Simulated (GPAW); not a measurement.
# ZnO (zincite): converging an optical spectrum

Aim: the k-mesh of the sum at mesh points that the static response and the spectrum of ZnO (zincite) need.

Calculated with GPAW 26.7.0; DFT, PBE, plane-wave PAW (GPAW data sets), scalar-relativistic, RPA, optical limit.

Most raw output is cut from this account.

## 1. The structure

The structure is hexagonal, space group P6_3mc (No. 186). The conventional cell has a = 3.249 Å, b = 3.249 Å, c = 5.206 Å, α = 90.00°, β = 90.00°, γ = 120.00°. Nearest to Zn lie 4 O at 1.97 to 1.98 Å. Nearest to O lie 4 Zn at 1.97 to 1.98 Å. Farther neighbours and most contacts between anions are not listed.

## 2. Ground state

First the ground state: is it a metal or has it a gap?

Contents of gs.py:

```python
from ase import Atoms
from ase.dft.bandgap import bandgap
from gpaw import GPAW, PW, FermiDirac

atoms = Atoms(['Zn', 'Zn', 'O', 'O'],
              cell=[[3.249307999988, 0.000000000000, 0.000000000000],
                    [-1.624653999994, 2.813983272710, 0.000000000000],
                    [0.000000000000, 0.000000000000, 5.205709000000]],
              scaled_positions=[[0.666666666667, 0.333333333333, 0.000000000000],
                                [0.333333333333, 0.666666666667, 0.500000000000],
                                [0.333333333333, 0.666666666667, 0.879010000000],
                                [0.666666666667, 0.333333333333, 0.379010000000]],
              pbc=[True, True, True])
atoms.calc = GPAW(mode=PW(550), xc='PBE', kpts={'size': (9, 9, 5), 'gamma': True},
                  occupations=FermiDirac(0.05), maxiter=150, txt='gs.txt')
print('energy (eV)', atoms.get_potential_energy())
print('Fermi level (eV)', atoms.calc.get_fermi_level())
print('valence electrons', atoms.calc.get_number_of_electrons())
print('gap (eV)', bandgap(atoms.calc, output=None)[0])
print('direct gap (eV)', bandgap(atoms.calc, direct=True, output=None)[0])
atoms.calc.write('gs.gpw')
```

Started as:

```sh
> OMP_NUM_THREADS=1 python gs.py
```

The job ended after 42 s (1 thread of Arm Neoverse V1, shared host; peak memory 0.18 GiB).

There is a gap, 0.78 eV on this mesh (points off the mesh can give less), so no carriers' term is needed.

## 3. Bands for the response

At the fixed density, many empty bands are solved on the mesh of the response, since the spectrum sums over them.

Contents of nscf.py:

```python
from ase.dft.bandgap import bandgap
from gpaw import GPAW, FermiDirac

calc = GPAW('gs.gpw').fixed_density(kpts={'size': (12, 12, 7), 'gamma': True}, nbands=52, convergence={'bands': 46},
                                    occupations=FermiDirac(0.001), txt='nscf.txt')
print('gap (eV)', bandgap(calc, output=None)[0])
print('direct gap (eV)', bandgap(calc, direct=True, output=None)[0])
print('top band over the Fermi level (eV)', min(calc.get_eigenvalues(kpt=k)[45] for k in range(len(calc.get_ibz_k_points()))) - calc.get_fermi_level())
calc.write('full.gpw', mode='all')
```

Started as:

```sh
> OMP_NUM_THREADS=1 python nscf.py
```

Wall time 4.2 min (1 thread); peak memory 0.32 GiB.

## 4. Dielectric function, RPA

Transitions between filled and empty bands, summed over the zone, give the optical response, so mesh, band count and broadening shape it.

The induced potential is part of this response.

Contents of df.py:

```python
from gpaw.response.df import DielectricFunction

df = DielectricFunction('full.gpw', frequencies={'type': 'nonlinear', 'domega0': 0.03, 'omega2': 8},
                        ecut=70,
                        eta=0.12,
                        nbands=46,
                        txt='df.txt')
for direction in ['x', 'z']:
    df.get_dielectric_function(xc='RPA', direction=direction, filename=f'df_{direction}.csv')
```

Started as:

```sh
> OMP_NUM_THREADS=1 python df.py
```

The job ended after 38 s (1 thread; peak memory 0.34 GiB).

The Im ε has structure finer than the step of the table below, so its rows give means over 0.5 eV, whole bins alone (the curve runs from 0 to 14.0 eV). Peaks (eV: height): E ∥ x 1.38: 2.43, 1.80: 2.47, 2.66: 2.28, 6.02: 2.69, 7.21: 2.79, 10.31: 4.16, 11.94: 3.29; E ∥ z 1.49: 2.85, 5.92: 3.29, 6.93: 3.47, 8.09: 2.76, 10.74: 3.43, 12.18: 4.13, 13.69: 4.00.

Sum at mesh points, not converged in k; values under the direct gap are tails of Lorentzian lines. The Im ε by photon energy; means over each step:

```csv
photon energy (eV),E ∥ x,E ∥ z
0.5,0.541,0.327
1.0,1.12,1.09
1.5,1.82,1.88
2.0,1.54,1.58
2.5,1.96,2.08
3.0,1.15,1.24
3.5,1.82,2.05
4.0,1.33,1.40
4.5,1.64,1.80
5.0,1.72,1.75
5.5,1.59,1.44
6.0,2.52,2.65
6.5,2.39,2.46
7.0,2.69,3.09
7.5,2.24,2.46
8.0,2.11,2.34
8.5,1.93,2.23
9.0,2.18,2.42
9.5,2.70,2.34
10.0,3.58,2.04
10.5,3.89,2.87
11.0,3.69,3.00
11.5,2.98,2.98
12.0,3.17,3.64
12.5,2.96,3.87
13.0,2.89,3.66
13.5,2.85,3.52
```

## 5. K-mesh of the sum at mesh points

A plain sum over mesh points converges slowly, because sharp features of the joint density of states are sampled at few places.

df.py: that of step 4 with these lines changed.

```diff
@@ -7,3 +7,3 @@
                         txt='df.txt')
-for direction in ['x', 'z']:
+for direction in ['x']:
     df.get_dielectric_function(xc='RPA', direction=direction, filename=f'df_{direction}.csv')
```

Each run of this series follows a band step on its own mesh, and only the first axis is run.

```csv
k-mesh of the sum at mesh points,electronic dielectric constant ε∞ along x,against the last (%),curve against the last (%),time,memory (GiB)
6×6×3,9.497,+83.25,36.3,46 s,0.33
9×9×4,6.261,+20.82,19.3,1.9 min,0.33
9×9×5,5.99,+15.58,17.5,2.2 min,0.33
12×12×6,5.395,+4.09,9.4,4.3 min,0.34
12×12×7,5.346,+3.15,10.7,4.9 min,0.34
15×15×8,5.183,+0.00,0.0,8.3 min,0.36
```

The curve's departure is the area between Im ε of a run and of the last, over the area under the last, as far as both reach. Times are for 1 thread of Arm Neoverse V1, shared host, the bands' step included.

The Im ε has structure finer than the step of the table below, so its rows give means over 0.25 eV, whole bins alone (the curve runs from 0 to 14.0 eV). Peaks (eV: height): 6×6×3 0.780: 17.3, 2.470: 4.31, 3.679: 3.54, 11.177: 4.50; 12×12×6 0.780: 2.27, 1.451: 2.42, 1.912: 2.61, 3.594: 2.15, 6.985: 3.09, 10.591: 4.16, 11.944: 3.40; 15×15×8 1.245: 2.00, 1.556: 2.23, 2.243: 2.04, 6.765: 2.83, 10.591: 4.07, 11.944: 3.38, 12.585: 3.23.

The runs together. The Im ε by photon energy; means over each step:

```csv
photon energy (eV),6×6×3,12×12×6,15×15×8
0.25,0.666,0.107,0.0720
0.50,2.95,0.427,0.256
0.75,13.1,1.75,0.958
1.00,5.06,0.878,0.869
1.25,1.20,1.16,1.70
1.50,0.555,1.99,1.85
1.75,0.408,1.56,1.46
2.00,0.507,2.06,1.70
2.25,1.44,1.22,1.88
2.50,3.89,1.68,1.26
2.75,2.21,1.74,1.78
3.00,0.673,1.57,1.54
3.25,0.623,1.18,1.41
3.50,1.57,1.83,1.60
3.75,3.03,1.66,1.49
4.00,1.49,1.21,1.55
4.25,0.984,1.42,1.47
4.50,1.20,1.68,1.52
4.75,1.52,1.90,1.65
5.00,1.97,1.49,1.81
5.25,1.86,1.60,1.43
5.50,2.76,1.75,1.92
5.75,1.67,2.08,2.21
6.00,2.53,2.39,2.01
6.25,2.12,2.42,2.42
6.50,2.48,2.49,2.70
6.75,2.21,2.49,2.76
7.00,2.27,2.94,2.45
7.25,2.09,2.38,2.51
7.50,2.81,2.31,2.33
7.75,2.67,2.11,2.18
8.00,2.30,2.03,2.08
8.25,1.98,2.00,1.98
8.50,1.48,2.02,1.90
8.75,1.80,2.05,2.03
9.00,2.06,2.05,2.17
9.25,3.00,2.37,2.38
9.50,2.77,2.74,2.67
9.75,3.27,3.08,3.07
10.00,3.73,3.61,3.63
10.25,3.34,3.86,3.91
10.50,3.73,4.03,3.98
10.75,3.29,3.95,3.91
11.00,3.78,3.59,3.58
11.25,4.01,3.19,3.27
11.50,3.00,2.94,2.93
11.75,3.14,3.09,3.13
12.00,3.43,3.30,3.25
12.25,2.67,2.94,2.81
12.50,2.97,2.90,3.07
12.75,2.88,3.04,3.04
13.00,2.62,2.87,2.81
13.25,2.84,2.76,2.82
13.50,3.08,2.86,2.83
13.75,2.96,3.06,2.95
```

The last two runs still differ by 3.1 %, so the k-mesh of the sum at mesh points isn't converged to 1 % within this series. The curve still moves by 11 % between the last two runs.

## 6. What came out

```yaml
k_mesh_of_the_sum_at_mesh_points: not converged (5.183, 8.3 min)
```

**Reading.**  Not converged here: k-mesh of the sum at mesh points. The cheapest run is off by 83.2 %. The other settings weren't varied here. Convergence concerns the numerics only. Excitons and phonon-assisted transitions are missing; PBE gaps are as a rule too small, which pulls the onset down and ε∞ up. In this version of GPAW the matrix elements of the optical limit are incomplete, which can lower ε − 1 by up to a tenth where first-row anions or d states rule, and shift it by more in d metals. In the base run the sum runs over mesh points 0.19 Å⁻¹ apart with no interpolation, so peaks are partly noise of the mesh; over so small a direct gap single mesh points weigh heavily, so ε∞, n and their changes from run to run can be far off.

[Machine, clock and banner lines and Python warnings are left out of the logs.]

[Logs are printed without paths, hosts, clocks, repeated set-up lines and the standing remarks that a program may print on its own settings, such as how far it seeks lower states.]

[Hosts, paths, dates, database ids (printed as entryN), source tags and the programs' standing remarks are cut or masked in the printed files.]
